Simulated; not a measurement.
**Charge state +1 of In_Ga in Ga2O3 (R-3c)**

One charge state (+1) of a substitutional impurity in Ga2O3 (R-3c), run in a cell of 80 host atoms with 1 Ga taken out and 1 In put in.

Main program and level: unnamed code; plane-wave PAW DFT, PBEsol; relaxation and single points of a defect supercell at fixed charge in a uniform background.

### Step 1. Starting point

The cell holds 80 atoms: 31 Ga, 48 O and 1 In. Its edges and angles: a = 10.665 Å, b = 10.665 Å, c = 10.665 Å, α = 55.9°, β = 55.9°, γ = 55.9°. It derives from Ga2O3 (space group R-3c). Nearest the centre at fractional (0.572, 0.572, 0.572): In73 at 0.00 Å, O57 at 1.93 Å, O35 at 1.93 Å, O66 at 1.93 Å, O68 at 2.08 Å, O39 at 2.08 Å, O60 at 2.08 Å, Ga74 at 2.84 Å. The cell carries charge +1.

As a file:

```xyz
80
Lattice="5.0010 2.8873 8.9658 -5.0010 2.8873 8.9658 0.0000 -5.7747 8.9658" Properties=species:S:1:pos:R:3 pbc="T T T"
Ga    0.0000    0.0000   11.5084
Ga    0.0000    0.0000    8.6647
Ga    0.0000    0.0000    1.9403
Ga    0.0000    0.0000    4.7840
O     0.7571    1.5760    5.6036
O     0.9863   -1.4437    5.6036
O    -1.7434   -0.1323    5.6036
O    -0.7571   -1.5760    7.8451
O     1.7434    0.1323    7.8451
O    -0.9863    1.4437    7.8451
Ga    0.0000   -2.8873   15.9913
Ga    0.0000   -2.8873   13.1476
Ga    0.0000   -2.8873    6.4232
Ga    0.0000   -2.8873    9.2670
O     0.7571   -1.3114   10.0866
O     0.9863   -4.3310   10.0866
O    -1.7434   -3.0197   10.0866
O    -0.7571   -4.4633   12.3280
O     1.7434   -2.7550   12.3280
O    -0.9863   -1.4437   12.3280
Ga   -2.5005    1.4437   15.9913
Ga   -2.5005    1.4437   13.1476
Ga   -2.5005    1.4437    6.4232
Ga   -2.5005    1.4437    9.2670
O    -1.7434    3.0197   10.0866
O    -1.5142    0.0000   10.0866
O    -4.2439    1.3114   10.0866
O    -3.2576   -0.1323   12.3280
O    -0.7571    1.5760   12.3280
O    -3.4868    2.8873   12.3280
Ga   -2.5005   -1.4437   20.4742
Ga   -2.5005   -1.4437   17.6305
Ga   -2.5005   -1.4437   10.9061
Ga   -2.5005   -1.4437   13.7499
O    -1.7434    0.1323   14.5695
O    -1.5142   -2.8873   14.5695
O    -4.2439   -1.5760   14.5695
O    -3.2576   -3.0197   16.8109
O    -0.7571   -1.3114   16.8109
O    -3.4868    0.0000   16.8109
Ga    2.5005    1.4437   15.9913
Ga    2.5005    1.4437   13.1476
Ga    2.5005    1.4437    6.4232
Ga    2.5005    1.4437    9.2670
O     3.2576    3.0197   10.0866
O     3.4868    0.0000   10.0866
O     0.7571    1.3114   10.0866
O     1.7434   -0.1323   12.3280
O     4.2439    1.5760   12.3280
O     1.5142    2.8873   12.3280
Ga    2.5005   -1.4437   20.4742
Ga    2.5005   -1.4437   17.6305
Ga    2.5005   -1.4437   10.9061
Ga    2.5005   -1.4437   13.7499
O     3.2576    0.1323   14.5695
O     3.4868   -2.8873   14.5695
O     0.7571   -1.5760   14.5695
O     1.7434   -3.0197   16.8109
O     4.2439   -1.3114   16.8109
O     1.5142    0.0000   16.8109
Ga    0.0000    2.8873   20.4742
Ga    0.0000    2.8873   17.6305
Ga    0.0000    2.8873   10.9061
Ga    0.0000    2.8873   13.7499
O     0.7571    4.4633   14.5695
O     0.9863    1.4437   14.5695
O    -1.7434    2.7550   14.5695
O    -0.7571    1.3114   16.8109
O     1.7434    3.0197   16.8109
O    -0.9863    4.3310   16.8109
Ga    0.0000    0.0000   24.9572
Ga    0.0000    0.0000   22.1134
In    0.0000    0.0000   15.3891
Ga    0.0000    0.0000   18.2328
O     0.7571    1.5760   19.0524
O     0.9863   -1.4437   19.0524
O    -1.7434   -0.1323   19.0524
O    -0.7571   -1.5760   21.2938
O     1.7434    0.1323   21.2938
O    -0.9863    1.4437   21.2938
```

The host's dielectric constants go in as inputs: (4.48, 4.48, 4.34) for the electrons alone, (13.08, 13.08, 18.82) with the ions, from a response run on this crystal (DFPT, PBEsol) at that run's own cell.

The cell's shortest repeat is 10.0 Å.

Spin is on, and the cell's moment is fixed at 1 μB.

### Step 2. Relaxation, PBEsol

Each atom starts 0.05 Å or so off its site in a random direction: a symmetric start keeps its symmetry, and would miss off-centre moves and Jahn–Teller distortions. Forces are taken at one point at (¼, ¼, ¼). The cell holds 1 electron fewer than the neutral one, with a uniform background that keeps it neutral on the whole. The electron count is odd, so at least one spin is unpaired; this run locks the moment at 1 μB.

A first try with fixed occupations did not converge (60 cycles in all, 3.2 min). This run has a Fermi–Dirac width of 0.01 eV.

Input file qp1_M1.relax_smeared/input.yaml:

```yaml
crystal:
  lattice:
    - [2.50051634, 1.4436738, 4.48291352]
    - [-2.50051634, 1.4436738, 4.48291352]
    - [0.0, -2.88734754, 4.48291354]
  atoms:
    - { symbol: Ga, position: [0.85572467, 0.85572467, 0.85572467] }
    - { symbol: Ga, position: [0.64427533, 0.64427533, 0.64427533] }
    - { symbol: Ga, position: [0.14427533, 0.14427533, 0.14427533] }
    - { symbol: Ga, position: [0.35572467, 0.35572467, 0.35572467] }
    - { symbol: O, position: [0.75, 0.4472156, 0.0527844] }
    - { symbol: O, position: [0.4472156, 0.0527844, 0.75] }
    - { symbol: O, position: [0.0527844, 0.75, 0.4472156] }
    - { symbol: O, position: [0.25, 0.5527844, 0.9472156] }
    - { symbol: O, position: [0.9472156, 0.25, 0.5527844] }
    - { symbol: O, position: [0.5527844, 0.9472156, 0.25] }
  supercell: [2, 2, 2]
  defects: [{ substitution: { at: 72, symbol: In } }]
total_charge: 1
basis:
  ecutwfc: 420
  xc_grid: 2
hamiltonian:
  xc: pbesol
  pseudopotentials: { kind: paw, paw: { folder: soft_1 }, xc_functional: pbe }
kpoints:
  mp_grid: { grid: [1, 1, 1], shift: [0.25, 0.25, 0.25] }
magnetization:
  spin_polarized: true
  initial_magnetization: 1
  spin_locking: { lock_magnetization: hard }
scf:
  occupations: { method: fermi_dirac, width: 0.01 }
  max_iter: 60
output:
  forces: true
  charged_corrections:
    epsilon: [4.48, 4.48, 4.34]
    static_epsilon: [13.08, 13.08, 18.82]
relax:
  f_tol: 0.02
  max_steps: 80
  random_displacement: { amplitude: 0.05, seed: 1025 }
checkpoint:
  write: "../qp1_M1.relax_smeared.run"
  compress: false
  write_wavefunctions: true
  write_every: 100000
```

Run with:

```bash
> dft run input.yaml --threads 4 --pin off --max-ram 15073MiB --backend cpu --events-out ev --progress --plain --runs-dir out
```

Numbers of over 12 decimals in the logs are rounded to 6 here.

Output:

```text
[... repeated set-up lines and file paths are left out, and long positions are rounded to six places ...]
Engine: dft, aarch64-unknown-linux-gnu
Pseudopotentials: kind: paw
Pseudopotential: Ga, paw, valence charge 13, recommended cutoff 420 eV (normal), soft_1/Ga.paw
Pseudopotential: O, paw, valence charge 6, recommended cutoff 420 eV (normal), soft_1/O.paw
Pseudopotential: In, paw, valence charge 13, recommended cutoff 420 eV (normal), soft_1/In.paw
Functional definition: PBEsol
  exchange = pbesol_x
  correlation = pbesol_c
Crystal: 80 atoms, lattice volume = 776.784 Å³
Basis set: ecut = 420 eV, 15215 PW (Γ), exchange–correlation on 144×144×144 points (8 copies of the dense FFT grid, shifted against one another)
Bands: 432, of which v1, the nominal top of the filled ones, is band 352 counted from 1 (351 counted from 0)
Symmetry: 1 space group operations
k-points: 1
Non-local potential: Ga, projectors of the file, l = 0: 2, l = 1: 2, l = 2: 3, l = 3: 1
Non-local potential: O, projectors of the file, l = 0: 2, l = 1: 2, l = 2: 1
Non-local potential: In, projectors of the file, l = 0: 2, l = 1: 2, l = 2: 2, l = 3: 1
PAW form: soft (Blöchl's): semilocal exchange-correlation on the pseudo side does not see the compensation charge
PAW frozen core: Ga, regenerated for the run's functional, and the local potential with it (the file was generated under x = pbe(κ = 0.804, μ = 0.219515), c = pbe(β = 0.066725))
PAW frozen core: O, regenerated for the run's functional, and the local potential with it (the file was generated under x = pbe(κ = 0.804, μ = 0.219515), c = pbe(β = 0.066725))
PAW frozen core: In, regenerated for the run's functional, and the local potential with it (the file was generated under x = pbe(κ = 0.804, μ = 0.219515), c = pbe(β = 0.066725))
PAW one-centre angular grid: Ga, 590 points (default); XC on 64 Gauss nodes
PAW one-centre angular grid: O, 110 points (default); XC on 64 Gauss nodes
PAW one-centre angular grid: In, 590 points (default); XC on 64 Gauss nodes
Initial density: superposition of atomic densities (chi_scale 0.1, normalization cell, long waves kept (reshape's long-wave potential 0.11 eV rms))
Starting moments: Σ|m| = 1 μB on 80 of 80 sites
Initial wavefunctions: pseudopotential atomic-orbital guess
Functional: x = pbesol(κ = 0.804, μ = 0.123457), c = pbesol(β = 0.046)
SCF iter   1: F=—  HF=-148540.081056 eV  |F-HF|=—  |Δ(HF+E_count)|=         —  Δρ=6.31e-2 (↑6.12e-2 ↓6.31e-2)  dr2=5.16e1  dr2_m=9.71e-2  M=1.000 μB ∫|m|=1.033 μB  β_m=0.30  ethr=3.10e-3  ⟨swp⟩=5.0  Hψ=2760  notcnv=0  defer=45
preconditioner: auto → Resta (q_TF=auto, 2.683 Å⁻¹)  ε∞=4.5  [insulator: Δε(μ)=0.052 eV  Ē_g=18.998 eV  σ=0.010 eV  W_gap=0.86  n_scr=276 (ndim 8)  ℏωp=35.3 eV  f_vac=0.000  D(μ)=14.24/eV (n_scr^D=70)  ε∞_Penn≈4.5]
spin=Collinear: Resta preconditioning applied to the charge; magnetization (m = ρ↑ − ρ↓) channel mixes plain (no charge-response kernel on spin).
SCF iter   2: F=—  HF=-148530.334309 eV  |F-HF|=—  |Δ(HF+E_count)|=    9.75e0  Δρ=4.25e-2 (↑4.09e-2 ↓4.25e-2)  dr2=2.36e1  dr2_m=7.95e-2  M=1.000 μB ∫|m|=1.054 μB  β_m=0.58  ethr=3.10e-3  ⟨swp⟩=3.0  Hψ=1326  notcnv=0  defer=148
SCF iter   3: F=—  HF=-148523.371839 eV  |F-HF|=—  |Δ(HF+E_count)|=    6.96e0  Δρ=2.99e-2 (↑1.36e-2 ↓2.99e-2)  dr2=1.44e1  dr2_m=7.53e-1  M=1.000 μB ∫|m|=1.190 μB  β_m=0.50  ethr=3.10e-3  ⟨swp⟩=4.0  Hψ=1351  notcnv=0  defer=148
SCF iter   4: F=—  HF=-148521.179883 eV  |F-HF|=—  |Δ(HF+E_count)|=    2.19e0  Δρ=1.09e-2 (↑4.30e-3 ↓1.09e-2)  dr2=1.83e0  dr2_m=1.46e-1  M=1.000 μB ∫|m|=1.145 μB  β_m=0.50  ethr=2.05e-3  ⟨swp⟩=2.0  Hψ=1007  notcnv=0  defer=148
SCF iter   5: F=—  HF=-148521.095439 eV  |F-HF|=—  |Δ(HF+E_count)|=   8.44e-2  Δρ=5.73e-3 (↑3.09e-3 ↓5.73e-3)  dr2=5.73e-1  dr2_m=2.89e-2  M=1.000 μB ∫|m|=1.117 μB  β_m=0.48  ethr=2.60e-4  ⟨swp⟩=3.0  Hψ=1482  notcnv=0  defer=148
SCF iter   6: F=—  HF=-148521.105205 eV  |F-HF|=—  |Δ(HF+E_count)|=   9.77e-3  Δρ=3.06e-3 (↑1.79e-3 ↓3.06e-3)  dr2=1.39e-1  dr2_m=1.15e-2  M=1.000 μB ∫|m|=1.106 μB  β_m=0.62  ethr=8.16e-5  ⟨swp⟩=4.0  Hψ=856  notcnv=0  defer=148
SCF iter   7: F=—  HF=-148521.166971 eV  |F-HF|=—  |Δ(HF+E_count)|=   6.18e-2  Δρ=4.43e-3 (↑1.63e-3 ↓4.43e-3)  dr2=2.58e-1  dr2_m=2.17e-2  M=1.000 μB ∫|m|=1.118 μB  β_m=0.50  ethr=1.98e-5  ⟨swp⟩=4.0  Hψ=1437  notcnv=0  defer=148
SCF iter   8: F=—  HF=-148521.159546 eV  |F-HF|=—  |Δ(HF+E_count)|=   7.42e-3  Δρ=2.32e-3 (↑6.68e-4 ↓2.32e-3)  dr2=6.66e-2  dr2_m=7.04e-3  M=1.000 μB ∫|m|=1.117 μB  β_m=0.43  ethr=1.98e-5  ⟨swp⟩=3.0  Hψ=1406  notcnv=0  defer=148
SCF iter   9: F=—  HF=-148521.154067 eV  |F-HF|=—  |Δ(HF+E_count)|=   5.48e-3  Δρ=1.11e-3 (↑2.95e-4 ↓1.11e-3)  dr2=1.27e-2  dr2_m=2.17e-3  M=1.000 μB ∫|m|=1.115 μB  β_m=0.65  ethr=9.47e-6  ⟨swp⟩=3.0  Hψ=760  notcnv=0  defer=148
SCF iter  10: F=—  HF=-148521.154427 eV  |F-HF|=—  |Δ(HF+E_count)|=   3.60e-4  Δρ=1.86e-4 (↑1.38e-4 ↓1.86e-4)  dr2=7.80e-4  dr2_m=1.77e-5  M=1.000 μB ∫|m|=1.115 μB  β_m=0.68  ethr=1.81e-6  ⟨swp⟩=3.0  Hψ=840  notcnv=0  defer=148
SCF iter  11: F=—  HF=-148521.153845 eV  |F-HF|=—  |Δ(HF+E_count)|=   5.81e-4  Δρ=2.39e-4 (↑9.46e-5 ↓2.39e-4)  dr2=8.46e-4  dr2_m=6.47e-5  M=1.000 μB ∫|m|=1.115 μB  β_m=0.68  ethr=1.11e-7  ⟨swp⟩=2.0  Hψ=1506  notcnv=0  defer=148
SCF iter  12: F=—  HF=-148521.153852 eV  |F-HF|=—  |Δ(HF+E_count)|=   6.82e-6  Δρ=1.00e-4 (↑4.04e-5 ↓1.00e-4)  dr2=1.49e-4  dr2_m=1.11e-5  M=1.000 μB ∫|m|=1.115 μB  β_m=0.67  ethr=1.11e-7  ⟨swp⟩=2.0  Hψ=1346  notcnv=0  defer=148
SCF iter  13: F=—  HF=-148521.153871 eV  |F-HF|=—  |Δ(HF+E_count)|=   1.86e-5  Δρ=7.93e-5 (↑2.65e-5 ↓7.93e-5)  dr2=8.92e-5  dr2_m=7.78e-6  M=1.000 μB ∫|m|=1.115 μB  β_m=0.56  ethr=2.12e-8  ⟨swp⟩=2.0  Hψ=1340  notcnv=0  defer=148
SCF iter  14: F=—  HF=-148521.153869 eV  |F-HF|=—  |Δ(HF+E_count)|=   1.75e-6  Δρ=3.88e-5 (↑1.41e-5 ↓3.88e-5)  dr2=2.38e-5  dr2_m=1.69e-6  M=1.000 μB ∫|m|=1.115 μB  β_m=0.46  ethr=1.27e-8  ⟨swp⟩=2.0  Hψ=1326  notcnv=0  defer=148
SCF iter  15: F=—  HF=-148521.153868 eV  |F-HF|=—  |Δ(HF+E_count)|=   1.26e-6  Δρ=1.30e-5 (↑5.67e-6 ↓1.30e-5)  dr2=2.56e-6  dr2_m=1.93e-7  M=1.000 μB ∫|m|=1.115 μB  β_m=0.48  ethr=1.42e-9  ⟨swp⟩=3.0  Hψ=2121  notcnv=0
SCF iter  16: F=-148521.153868 eV  HF=-148521.153868 eV  |F-HF|=1.98e-7  |Δ(HF+E_count)|=   1.54e-7  Δρ=6.54e-6 (↑2.80e-6 ↓6.54e-6)  dr2=6.69e-7  dr2_m=4.79e-8  M=1.000 μB ∫|m|=1.115 μB  ethr=3.65e-10  ⟨swp⟩=2.0  Hψ=1576  notcnv=0
SCF 1 converged in 16 iterations: F = -148521.153868 eV  dr2 = 6.69e-7
[...]
SCF iter   5: F=—  HF=-148523.753472 eV  |F-HF|=—  |Δ(HF+E_count)|=   8.16e-4  Δρ=2.47e-5 (↑1.74e-5 ↓2.47e-5)  dr2=1.40e-5  dr2_m=4.57e-7  M=1.000 μB ∫|m|=1.123 μB  β_m=0.63  ethr=4.18e-9  ⟨swp⟩=2.5  Hψ=1402  notcnv=0  defer=148
SCF iter   6: F=—  HF=-148523.753477 eV  |F-HF|=—  |Δ(HF+E_count)|=   5.43e-6  Δρ=2.77e-5 (↑1.43e-5 ↓2.77e-5)  dr2=1.34e-5  dr2_m=7.29e-7  M=1.000 μB ∫|m|=1.123 μB  β_m=0.50  ethr=1.99e-9  ⟨swp⟩=2.0  Hψ=1210  notcnv=0  defer=148
SCF iter   7: F=—  HF=-148523.753476 eV  |F-HF|=—  |Δ(HF+E_count)|=   8.33e-7  Δρ=1.77e-5 (↑4.65e-6 ↓1.77e-5)  dr2=4.12e-6  dr2_m=4.30e-7  M=1.000 μB ∫|m|=1.123 μB  β_m=0.41  ethr=1.90e-9  ⟨swp⟩=2.0  Hψ=891  notcnv=0  defer=148
SCF iter   8: F=—  HF=-148523.753476 eV  |F-HF|=—  |Δ(HF+E_count)|=   2.90e-7  Δρ=4.40e-6 (↑2.46e-6 ↓4.40e-6)  dr2=3.80e-7  dr2_m=2.48e-8  M=1.000 μB ∫|m|=1.123 μB  β_m=0.49  ethr=5.86e-10  ⟨swp⟩=1.5  Hψ=745  notcnv=0  defer=148
SCF iter   9: F=—  HF=-148523.753476 eV  |F-HF|=—  |Δ(HF+E_count)|=   2.32e-8  Δρ=2.09e-6 (↑1.54e-6 ↓2.09e-6)  dr2=1.10e-7  dr2_m=2.87e-9  M=1.000 μB ∫|m|=1.123 μB  β_m=0.52  ethr=5.40e-11  ⟨swp⟩=2.0  Hψ=937  notcnv=0  defer=148
iter 10 did not close the SCF: its close was put off for a magnetic moment that had not settled (scf_convergence_deferred on its scf_iter line)
SCF iter  10: F=-148523.753476 eV  HF=-148523.753476 eV  |F-HF|=1.24e-8  |Δ(HF+E_count)|=   9.52e-9  Δρ=1.39e-6 (↑8.94e-7 ↓1.39e-6)  dr2=4.41e-8  dr2_m=1.66e-9  M=1.000 μB ∫|m|=1.123 μB  β_m=0.55  ethr=1.42e-11  ⟨swp⟩=3.0  Hψ=2178  notcnv=0
iter 11 did not close the SCF: its close was put off for a magnetic moment that had not settled (scf_convergence_deferred on its scf_iter line)
SCF iter  11: F=-148523.753476 eV  HF=-148523.753476 eV  |F-HF|=6.34e-9  |Δ(HF+E_count)|=   1.05e-8  Δρ=8.21e-7 (↑3.29e-7 ↓8.21e-7)  dr2=1.01e-8  dr2_m=8.22e-10  M=1.000 μB ∫|m|=1.123 μB  β_m=0.56  ethr=6.27e-12  ⟨swp⟩=1.0  Hψ=2208  notcnv=0
iter 12 did not close the SCF: its close was put off for a magnetic moment that had not settled (scf_convergence_deferred on its scf_iter line)
SCF iter  12: F=-148523.753476 eV  HF=-148523.753476 eV  |F-HF|=8.88e-9  |Δ(HF+E_count)|=  4.66e-10  Δρ=9.72e-7 (↑2.19e-7 ↓9.72e-7)  dr2=1.14e-8  dr2_m=1.34e-9  M=1.000 μB ∫|m|=1.123 μB  β_m=0.50  ethr=1.43e-12  ⟨swp⟩=1.0  Hψ=1775  notcnv=0
SCF iter  13: F=-148523.753476 eV  HF=-148523.753476 eV  |F-HF|=5.82e-10  |Δ(HF+E_count)|=  2.91e-10  Δρ=2.54e-7 (↑1.47e-7 ↓2.54e-7)  dr2=1.16e-9  dr2_m=5.30e-11  M=1.000 μB ∫|m|=1.123 μB  ethr=1.43e-12  ⟨swp⟩=1.0  Hψ=1588  notcnv=0
SCF 5 converged in 13 iterations: F = -148523.753476 eV  dr2 = 1.16e-9
relax step   5: F+E_penalty+E_count = -148523.75347607 eV  Δ(F+E_penalty+E_count) = -1.641e-3 eV  max|allowed force component| = 5.983e-3 eV/Å  Δτ_max = 0.0053 Å  (13 SCF iters, accepted)
NSCF: frozen V_eff on 1 k-points
the band table was solved once a step of the walk had ended and its energy, with any forces and stress, was formed, with the checks that follow a solve (2930 applications of the Hamiltonian). They found nothing against the state; [...]
SCF converged after 13 iterations
Stability checked in part: among states of this total moment the steps that led to this state did not find it unstable. No probe was made; neither looks for a lower state of another moment (fixed_total_moment; see scf.lower_state_search)
Magnetization: 1.0000 μB (352.0000 up, 351.0000 down)
Absolute magnetization: 1.1227 μB (∫|ρ↑−ρ↓|, with the PAW one-centre terms)
Spin contamination: 0.0007 ħ² per cell (⟨S²⟩ above its minimum at these occupations)
Per-site moments (μB) at R_I (Å): [(2.8056616899947907e-5, 0.797028), (0.000305457, 0.793682), (-0.000155488, 0.793641), [... 77 left out ...]
Free energy (F): -148523.753476 eV
Harris-Foulkes:  -148523.753476 eV  (|F-HF|=5.82e-10)
Internal energy: -148523.743517 eV  (E = F + TS)
E sigma→0 (E₀):  -148523.748496 eV
Entropy (-TS):   -0.009959 eV (-0.124 meV/atom)
Fermi energy:    8.985152 (↑ 10.572025, ↓ 8.985144) eV
--- Per-component energies (eV) ---
  E_band       = 24.164808
  E_kinetic    = 11806.292547
  E_local      = -50957.224000  (includes V_loc(G=0)·N_el)
  E_nonlocal   = 208.297355
  E_hartree    = 30321.846545
  E_xc         = -5437.990449
  E_vxc        = -6137.401184  (∫ρ·V_xc dr)
  E_paw        = -72514.458128  (= ΣΔE_a)
  E_vpaw       = -15539.524934  (= ΣTr[D̂ρ^β])
  E_aug_tail   = 0.031841  (compensation charges beyond the density's cutoff)
  E_ewald      = -61979.221304
  E_core_change = 28.682076  (= ΣΔE_core)
  E_smearing   = -0.009959  (= −TS)
  E_closure    = 0.000000  (closes the sum)
  E_deformation_potential = 18.683710  (in the stress; not in F)
  Σ components = -148523.753476   (vs F -148523.753476, Δ=0.00e0)
--- Forces (eV/Å), atoms counted from 1 ---
  atom   1  Ga    -0.00135275    -0.00211858    -0.00311055
  atom   2  Ga     0.00045496    -0.00143196    -0.00361732
  [... 8 atoms left out ...]
  atom  11  Ga     0.00102118    -0.00317023     0.00272708
  [... 23 atoms left out ...]
  atom  35  O     -0.00136711     0.00413509    -0.00160344
  [... 3 atoms left out ...]
  atom  39  O      0.00094270    -0.00105412    -0.00018249
  [... 1 atom left out ...]
  atom  41  Ga     0.00433493     0.00427344    -0.00187856
  [... 15 atoms left out ...]
  atom  57  O     -0.00543498    -0.00084542    -0.00406702
  [... 2 atoms left out ...]
  atom  60  O     -0.00016926     0.00011835     0.00209425
  [... 5 atoms left out ...]
  atom  66  O      0.00252793    -0.00032640    -0.00105803
  [... 1 atom left out ...]
  atom  68  O     -0.00326246     0.00305475     0.00250361
  [... 4 atoms left out ...]
  atom  73  In     0.00050105    -0.00244753     0.00273730
  atom  74  Ga    -0.00147317    -0.00302027     0.00389057
  [... 6 atoms left out ...]
  max |Σ_I F_I| component: 2.03e-5 eV/Å
--- Charged-cell corrections in eV (Makov–Payne, q = +1.000 e, ε = [13.080, 13.080, 18.820]) ---
  F (periodic)     = -148523.753476  (uncorrected; the corrections below are reported, never added to it)
  E_corr1          = +0.153049  (monopole, q²α_M/2ε̄L, of the cell on which ε is isotropic)
  F Makov-Payne    = -148523.600427  (F + E_corr1; no measured alignment; for a localised charge, not one spread in a band: unchecked)
  no potential alignment in this run, which stands beside a crystal: run the host's input off dft write-host-input, and read the two finished runs by dft place-levels (neither reads a slab, a wire or a sheet, whose cell leaves a vacuum)
--- Band table (eV) ---
  k-point 0 ↑: bands = ["-9.8118", "-9.3460", "-9.0410", "-9.0263", [... 424 left out ...] "20.7691", "20.8229", "20.8601", "20.8660"]
  k-point 0 ↓: bands = ["-9.7866", "-9.3196", "-9.0012", "-8.9900", [... 424 left out ...] "20.7771", "20.8293", "20.8686", "20.8746"]
--- Relaxed structure (5 steps of the walk, 5 accepted, 0 SCFs on fresh bases) ---
  F+E_penalty+E_count = -148523.75347607 eV   max|allowed force component| = 5.983e-3 eV/Å
  atoms:
    - { symbol: Ga, position: [0.428603, 0.427911, 0.426636] }
    - { symbol: Ga, position: [0.323591, 0.322924, 0.321645] }
    [... 8 atoms left out ...]
    - { symbol: Ga, position: [0.426234, 0.424573, 0.934109] }
    [... 23 atoms left out ...]
    - { symbol: O, position: [0.359827, 0.738003, 0.523666] }
    [... 3 atoms left out ...]
    - { symbol: O, position: [0.473628, 0.623056, 0.785341] }
    [... 1 atom left out ...]
    - { symbol: Ga, position: [0.936025, 0.425566, 0.423376] }
    [... 15 atoms left out ...]
    - { symbol: O, position: [0.525668, 0.359119, 0.736780] }
    [... 2 atoms left out ...]
    - { symbol: O, position: [0.787258, 0.472965, 0.621791] }
    [... 5 atoms left out ...]
    - { symbol: O, position: [0.738678, 0.524928, 0.357865] }
    [... 1 atom left out ...]
    - { symbol: O, position: [0.623691, 0.786537, 0.471746] }
    [... 4 atoms left out ...]
    - { symbol: In, position: [0.570899, 0.570211, 0.568945] }
    - { symbol: Ga, position: [0.680304, 0.679626, 0.678347] }
    [... 6 atoms left out ...]
```

Run time: 5.2 min. Hardware: 4 threads of Arm Neoverse V1, shared host; peak memory 4 GiB; 20 min of CPU time.

Step by step:

```csv
step,energy less that of the first step (eV),largest force component (eV/Å)
1,0.0000,3.5185
2,-2.0078,0.8887
3,-2.5717,0.1891
4,-2.5980,0.0556
5,-2.5996,0.0060
```

The atoms that moved most (Å, from the sites as typed, ahead of the random displacement, the mean shift of all atoms taken out):

```csv
atom,dx,dy,dz,length
O57,0.072,-0.133,-0.029,0.155
O66,0.079,0.129,-0.030,0.154
O35,-0.151,0.004,-0.030,0.154
O39,0.006,-0.067,0.065,0.093
O60,0.054,0.039,0.064,0.093
O68,-0.061,0.027,0.064,0.092
Ga11,0.005,-0.060,0.013,0.061
Ga41,0.049,0.034,0.014,0.061
```

The largest force component ends at 0.0060 eV/Å, within the tolerance of 0.02 eV/Å. The energy fell by 2.60 eV, counted from the randomly displaced start.

Neighbours of In73 at the end:

```csv
atom,distance (Å)
O35,2.059
O57,2.059
O66,2.059
O68,2.199
O60,2.200
O39,2.200
Ga74,2.943
Ga41,3.022
Ga21,3.022
Ga11,3.022
```

[end of part 1 of 2]

[Logs are printed without paths, hosts, clocks, repeated set-up lines and the standing remarks that a program may print on its own settings, such as how far it seeks lower states.]

[Hosts, paths, dates, database ids (printed as entryN), source tags and the programs' standing remarks are cut or masked in the printed files.]

[A defect's name tells the site on which it was built; relaxed atoms can leave that site.]

[For some hosts the program warned that the k-mesh of the response run may be too coarse for force constants and the static dielectric constant; such warnings are not shown here.]
